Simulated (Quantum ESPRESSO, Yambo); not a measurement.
# A GW run on AgBr (Bromargyrite) in Yambo, with inputs changed

A base run on AgBr (Bromargyrite), then changed inputs.

Main program and level: Yambo 5.3.0; PBE and many-body steps on it, plane waves.

This is a report of a sequence of runs, with most program output left out.

## Step 1: Starting point

The structure is cubic, space group Fm-3m (No. 225). Conventional cell: a = 5.775 Å, b = 5.775 Å, c = 5.775 Å, α = 90.00°, β = 90.00°, γ = 90.00°. Nearest to Ag lie 6 Br at 2.89 Å. Nearest to Br lie 6 Ag at 2.89 Å. Farther neighbours and most contacts between anions are not listed.

As a file:

```
Ag Br
1.0
     0.00000    2.88725    2.88725
     2.88725    0.00000    2.88725
     2.88725    2.88725    0.00000
Ag Br
1 1
Cartesian
  0.0000 0.0000 0.0000
  2.8872 2.8873 2.8873
```

The cell and positions come from the Crystallography Open Database and are kept as given unless a step says otherwise.

## Step 2: Base

This step: Yambo 5.3.0; G0W0 on PBE, plane waves, norm-conserving pseudopotentials.

Now the one-shot GW correction: screening in the RPA, then the self-energy of the levels asked for.

Contents of gw1.in:

```
HF_and_locXC
gw0
dyson
ppa
em1d
rim_cut
RandQpts= 1000000
RandGvec= 1 RL
EXXRLvcs= 76 Ry
VXCRLvcs= 304 Ry
Chimod= "HARTREE"
% BndsRnXp
 1 | 135 |
%
NGsBlkXp= 13 Ry
% LongDrXp
 1 | 1 | 1 |
%
% GbndRnge
 1 | 135 |
%
DysSolver= "n"
ExtendOut
PPAPntXp= 27.21138 eV
% QPkrange
 3 | 3 | 17 | 20 |
 1 | 1 | 17 | 20 |
%
```

Started as:

```
$ OMP_NUM_THREADS=1 mpirun -n 4 yambo -F gw1.in -J gw1 -C gw1 > gw1.log
```

Wall time 8 min (4 MPI ranks of AMD EPYC 7571, shared host); peak memory 1.7 GiB; 32 min of CPU time.

This step gave:

```
G0W0 gap on the points computed              : 2.045 eV
starting gap on the mesh                     : 0.6765 eV
k of the valence top                         : 0, 0, -0.5
k of the conduction bottom                   : 0, 0, 0
least direct G0W0 gap on the computed points : 4.431 eV
Z at the valence top                         : 0.8020
Z at the conduction bottom                   : 0.8282
```

The gap on the mesh goes from 0.68 eV to 2.04 eV, a correction of +1.37 eV.

## Step 3: Core charge in Vxc

gw2.in, as its differences from gw1.in of step 2:

```diff
@@ -28 +28,2 @@
 %
+UseNLCC
```

Started as:

```
$ OMP_NUM_THREADS=1 mpirun -n 4 yambo -F gw2.in -J gw2,gw1_W -C gw2 > gw2.log
```

It took 2 min on 4 MPI ranks; peak memory 1.7 GiB; 8 min of CPU time.

This step gave:

```yaml
g0w0_gap_on_the_points_computed: 1.891 eV
starting_gap_on_the_mesh: 0.6765 eV
k_of_the_valence_top: 0, 0, -0.5
k_of_the_conduction_bottom: 0, 0, 0
least_direct_g0w0_gap_on_the_computed_points: 4.577 eV
z_at_the_valence_top: 0.8020
z_at_the_conduction_bottom: 0.8282
```

Against G0W0 in Yambo (4×4×4 mesh, 135 bands, screening to 176.9 eV, Godby-Needs plasmon pole), the gap moves by −0.154 eV.

## Step 4: Scissors in G

gw4.in, as its differences from gw2.in of step 3:

```diff
@@ -28,2 +28,4 @@
 %
-UseNLCC
+% GfnQP_E
+ 1.0 | 1.0 | 1.0 |
+%
```

Started as:

```
$ OMP_NUM_THREADS=1 mpirun -n 4 yambo -F gw4.in -J gw4,gw1_W -C gw4 > gw4.log
```

The job ended after 2.1 min (4 MPI ranks; peak memory 1.7 GiB; 8.5 min of CPU time).

Numbers from this step:

```yaml
g0w0_gap_on_the_points_computed: 2.150 eV
starting_gap_on_the_mesh: 0.6765 eV
k_of_the_valence_top: 0, 0, -0.5
k_of_the_conduction_bottom: 0, 0, 0
least_direct_g0w0_gap_on_the_computed_points: 4.532 eV
z_at_the_valence_top: 0.8032
z_at_the_conduction_bottom: 0.8367
```

The program's own table gives 2.313 eV, which is too large where the input levels are shifted: this version takes Σc at the unshifted level E₀, yet steps from the shifted one. The value above is the Newton step from E₀, E₀ + Z(Σc + Σx − Vxc), rebuilt from the printed columns.

## Step 5: More G vectors in the random integration

gw5.in, as its differences from gw4.in of step 4:

```diff
@@ -7,3 +7,3 @@
 RandQpts= 1000000
-RandGvec= 1 RL
+RandGvec= 59 RL
 EXXRLvcs= 76 Ry
@@ -28,4 +28,2 @@
 %
-% GfnQP_E
- 1.0 | 1.0 | 1.0 |
-%
+QpgFull
```

Started as:

```
$ OMP_NUM_THREADS=1 mpirun -n 4 yambo -F gw5.in -J gw5,gw1_W -C gw5 > gw5.log
```

The job ended after 5.4 min (4 MPI ranks; peak memory 1.7 GiB).

Numbers from this step:

```
G0W0 gap on the points computed              : 2.066 eV
starting gap on the mesh                     : 0.6765 eV
k of the valence top                         : 0, 0, -0.5
k of the conduction bottom                   : 0, 0, 0
least direct G0W0 gap on the computed points : 4.446 eV
```

Against G0W0 in Yambo (4×4×4 mesh, 135 bands, screening to 176.9 eV, Godby-Needs plasmon pole), the gap moves by +0.022 eV.

## Step 6: Pole fitted at another frequency

Contents of gw6.in:

```
HF_and_locXC
gw0
dyson
ppa
em1d
rim_cut
RandQpts= 1000000
RandGvec= 1 RL
EXXRLvcs= 76 Ry
VXCRLvcs= 304 Ry
Chimod= "HARTREE"
% BndsRnXp
 1 | 135 |
%
NGsBlkXp= 13 Ry
% LongDrXp
 1 | 1 | 1 |
%
% GbndRnge
 1 | 135 |
%
DysSolver= "n"
ExtendOut
PPAPntXp= 15 eV
% QPkrange
 3 | 3 | 17 | 20 |
 1 | 1 | 17 | 20 |
%
```

Started as:

```
$ OMP_NUM_THREADS=1 mpirun -n 4 yambo -F gw6.in -J gw6 -C gw6 > gw6.log
```

It took 9.7 min on 4 MPI ranks; peak memory 1.7 GiB.

This step gave:

```
G0W0 gap on the points computed              : 2.068 eV
starting gap on the mesh                     : 0.6765 eV
k of the valence top                         : 0, 0, -0.5
k of the conduction bottom                   : 0, 0, 0
least direct G0W0 gap on the computed points : 4.383 eV
```

Against G0W0 in Yambo (4×4×4 mesh, 135 bands, screening to 176.9 eV, Godby-Needs plasmon pole), the gap moves by +0.023 eV.

## Step 7: Exchange cutoff

gw7.in, as its differences from gw6.in of step 6:

```diff
@@ -8,3 +8,3 @@
 RandGvec= 1 RL
-EXXRLvcs= 76 Ry
+EXXRLvcs= 7.5 Ry
 VXCRLvcs= 304 Ry
@@ -23,3 +23,3 @@
 ExtendOut
-PPAPntXp= 15 eV
+PPAPntXp= 27.21138 eV
 % QPkrange
```

Started as:

```
$ OMP_NUM_THREADS=1 mpirun -n 4 yambo -F gw7.in -J gw7,gw1_W -C gw7 > gw7.log
```

Elapsed: 2.2 min, on 4 MPI ranks; peak memory 1.7 GiB.

This step gave:

```
G0W0 gap on the points computed              : 0.3708 eV
starting gap on the mesh                     : 0.6765 eV
k of the valence top                         : 0, 0, -0.5
k of the conduction bottom                   : 0, 0, 0
least direct G0W0 gap on the computed points : 3.027 eV
Z at the valence top                         : 0.8020
Z at the conduction bottom                   : 0.8282
```

## Step 8: K-point beyond the list

Contents of gw8.in:

```
HF_and_locXC
gw0
dyson
ppa
em1d
rim_cut
RandQpts= 1000000
RandGvec= 1 RL
EXXRLvcs= 76 Ry
VXCRLvcs= 304 Ry
Chimod= "HARTREE"
% BndsRnXp
 1 | 135 |
%
NGsBlkXp= 13 Ry
% LongDrXp
 1 | 1 | 1 |
%
% GbndRnge
 1 | 135 |
%
DysSolver= "n"
ExtendOut
PPAPntXp= 27.21138 eV
% QPkrange
 11 | 11 | 18 | 19 |
%
```

Started as:

```
$ OMP_NUM_THREADS=1 mpirun -n 4 yambo -F gw8.in -J gw8,gw1_W -C gw8 > gw8.log
```

Run time: 4.3 min. Hardware: 4 MPI ranks; peak memory 1.7 GiB; 17 min of CPU time.

The run ended normally, though the input holds a fault or crude settings.

The fault put into this input: k-point beyond the list. It printed a gap of 2.04 eV, the value of the sound run: the program fell back on what its files hold, so an unchanged gap is no proof of convergence.

## Step 9: A database that isn't there

gw9.in, as its differences from gw8.in of step 8:

```diff
@@ -25,3 +25,5 @@
 % QPkrange
- 11 | 11 | 18 | 19 |
+ 3 | 3 | 17 | 20 |
+ 1 | 1 | 17 | 20 |
 %
+GfnQPdb= "E < ./none/ndb.QP"
```

Started as:

```
$ OMP_NUM_THREADS=1 mpirun -n 4 yambo -F gw9.in -J gw9,gw1_W -C gw9 > gw9.log
```

The job ended after 2.3 min (4 MPI ranks; peak memory 1.7 GiB; 9.1 min of CPU time).

The run ended normally, though the input holds a fault or crude settings.

The fault put into this input: a database that isn't there. It printed a gap of 2.04 eV, the value of the sound run: the program fell back on what its files hold, so an unchanged gap is no proof of convergence.

## Step 10: Side by side

Times are wall times on 4 MPI ranks of AMD EPYC 7571, shared host, good to a factor of about two.

```
                                     run   mesh  bands  screening cutoff (eV)  DFT gap (eV)  gap on the mesh (eV)  direct (eV)     time
                                    base  4×4×4    135                  176.9         0.676                 2.045        4.431    8 min
                      core charge in Vxc  4×4×4    135                  176.9         0.676                 1.891        4.577    2 min
                           scissors in G  4×4×4    135                  176.9         0.676                 2.150        4.532  2.1 min
more G vectors in the random integration  4×4×4    135                  176.9         0.676                 2.066        4.446  5.4 min
        pole fitted at another frequency  4×4×4    135                  176.9         0.676                 2.068        4.383  9.7 min
                         exchange cutoff  4×4×4    135                  176.9         0.676                 0.371        3.027  2.2 min
```

## Step 11: Summary of results

| Quantity | Value |
| --- | --- |
| base | 2.045 eV |
| core charge in Vxc | 1.891 eV |
| scissors in G | 2.150 eV |
| more G vectors in the random integration | 2.066 eV |
| pole fitted at another frequency | 2.068 eV |
| exchange cutoff | 0.371 eV |
| known limits | not at the basis limit; d shell near the gap, gap tends to lie low; no spin-orbit coupling; coarse k mesh |

What this shows: Core charge in Vxc: −0.154 eV against base (keys changed: UseNLCC). Scissors in G: +0.105 eV against base (keys changed: GfnQP_E). More G vectors in the random integration: +0.022 eV against base (keys changed: RandGvec and QpgFull; the shift is their joint effect). Pole fitted at another frequency: +0.023 eV against base (keys changed: PPAPntXp). Exchange cutoff: −1.674 eV against base (keys changed: EXXRLvcs). Bands and cutoff are finite, so the gap is not at the basis limit. The miss can reach some tenths of an eV and take either sign; the mesh is an error of its own. In the G0W0 runs levels were corrected at 2 k points alone, so a gap called «on the mesh» is the least over those, and an edge elsewhere would be missed. The 4×4×4 mesh is coarse for this cell, which bears on the long-range parts of exchange and screening. A d shell, filled or nearly so, lies near the gap. One-shot GW converges very slowly in bands there, not always from below, and on a semilocal start the gap tends to come out low; starts rich in exact exchange can overshoot instead. The many-body steps are scalar-relativistic: spin-orbit coupling is not in them.

[Paths, hosts, dates, memory and timing lines, banners, echoed tables and standing remarks are left out of the program output.]

[Logs are printed without paths, hosts, clocks, repeated set-up lines and the standing remarks that a program may print on its own settings, such as how far it seeks lower states.]

[Runs of the session that timed out or met a known fault of the program may be left out.]

[Hosts, paths, dates, database ids (printed as entryN), source tags and the programs' standing remarks are cut or masked in the printed files.]

[This study's Quantum ESPRESSO runs used version 7.5.]
